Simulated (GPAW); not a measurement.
The N K edge of atom 2 in SrN2 (I4/mmm), with 1 N at 1.23 Å, 1 Sr at 2.53 Å and 4 Sr at 2.76 Å (distorted octahedral, site symmetry 4mm), was computed in 3 ways: excited-electron core hole (neutral cell), half core hole and no core hole. Program and functional: GPAW, LDA, Gaussian full width 0.9 eV up to 4 eV, rising linearly to 3.5 eV at 25 eV; cells of 3 and 15 atoms (the run without a hole in the smaller).

Each run is counted from its own lowest empty level or Fermi level and scaled to a mean of 1 over its first 20 eV.

```csv
E (eV),run 1,run 2,run 3
-2.00,0.00,0.00,0.00
-1.25,0.00,0.00,0.00
-0.50,0.37,0.33,0.52
0.25,2.97,3.01,2.75
1.00,2.70,1.99,1.04
1.75,0.36,0.18,0.08
2.50,0.15,0.11,0.14
3.25,0.39,0.35,0.46
4.00,0.54,0.59,0.72
4.75,0.81,0.92,1.29
5.50,1.56,1.71,1.98
6.25,2.21,2.08,1.82
7.00,1.43,1.21,0.83
7.75,0.57,0.49,0.37
8.50,0.36,0.34,0.36
9.25,0.39,0.40,0.51
10.00,0.49,0.55,0.79
10.75,0.65,0.78,1.13
11.50,0.76,0.96,1.28
12.25,0.71,0.94,1.19
13.00,0.67,0.93,1.29
13.75,0.84,1.18,1.56
14.50,1.08,1.43,1.54
15.25,1.23,1.42,1.22
16.00,1.29,1.26,0.98
16.75,1.26,1.10,0.88
17.50,1.14,0.95,0.82
18.25,0.99,0.84,0.79
19.00,0.90,0.80,0.78
19.75,0.83,0.76,0.74
20.50,0.72,0.67,0.64
21.25,0.60,0.57,0.55
22.00,0.53,0.53,0.55
22.75,0.54,0.55,0.61
23.50,0.60,0.63,0.70
24.25,0.68,0.71,0.78
25.00,0.76,0.78,0.83
25.75,0.81,0.82,0.84
26.50,0.82,0.81,0.79
27.25,0.79,0.76,0.72
28.00,0.73,0.69,0.66
28.75,0.68,0.64,0.61
```

**Question.** Which run is which?

Run 1: no core hole (area from −2 to 6 eV 7.7, main maxima 0.6 eV (3.58), 6.2 eV (2.21), 11.6 eV (0.77) and 16.2 eV (1.29)). Run 2: half core hole (area from −2 to 6 eV 7.2, main maxima 0.5 eV (3.39), 6.1 eV (2.11) and 14.8 eV (1.46)). Run 3: excited-electron core hole (neutral cell) (area from −2 to 6 eV 7.0, main maxima 0.3 eV (2.78), 5.8 eV (2.06), 11.5 eV (1.28) and 14.1 eV (1.61)). With each curve scaled to its own mean, the area from −2 to 6 eV with the hole is 7.0 against 7.7, and the centre of weight from −1 to 20 eV moves by +0.5 eV (first and strongest maxima below 20 eV: 0.6 eV (3.58), 6.2 eV (2.21) and 16.2 eV (1.29) without the hole, 0.3 eV (2.78), 5.8 eV (2.06) and 14.1 eV (1.61) with it): the near-edge weight falls against the higher-lying part.

Wall times in the study that this comes from, which may hold more runs than are used here (GPAW, LDA, SrN2, cutoff 500 eV), all on 4 MPI ranks of Intel Xeon Platinum 8488C (Sapphire Rapids), shared host:

| run | atoms | k-mesh | spectrum's k-mesh | empty bands | core hole | wall time |
| --- | --- | --- | --- | --- | --- | --- |
| SCF | 3 | 9×9×9 | – | – | – | 9.9 s |
| core-level spectrum | 3 | 12×12×12 | 7×7×7 | 30 | – | 41 s |
| core-level spectrum | 15 | 3×3×3 | 4×4×4 | 138 | XCH | 78 s |
| core-level spectrum | 15 | 3×3×3 | 4×4×4 | 138 | HCH | 77 s |

[Banner, clock and machine lines of the logs are left out without a mark of their own.]

[Logs are printed without paths, hosts, clocks, repeated set-up lines and the standing remarks that a program may print on its own settings, such as how far it seeks lower states.]

[Hosts, paths, dates, database ids (printed as entryN), source tags and the programs' standing remarks are cut or masked in the printed files.]

[Lists of maxima count a maximum above −3 eV only where it reaches 4 % of the highest in the window and stands out from its surroundings by 2 % of it (1.5 % where it reaches 55 %); shoulders and weaker maxima are passed over, and of the rest the first, up to two pre-edge ones and the few strongest are named.]
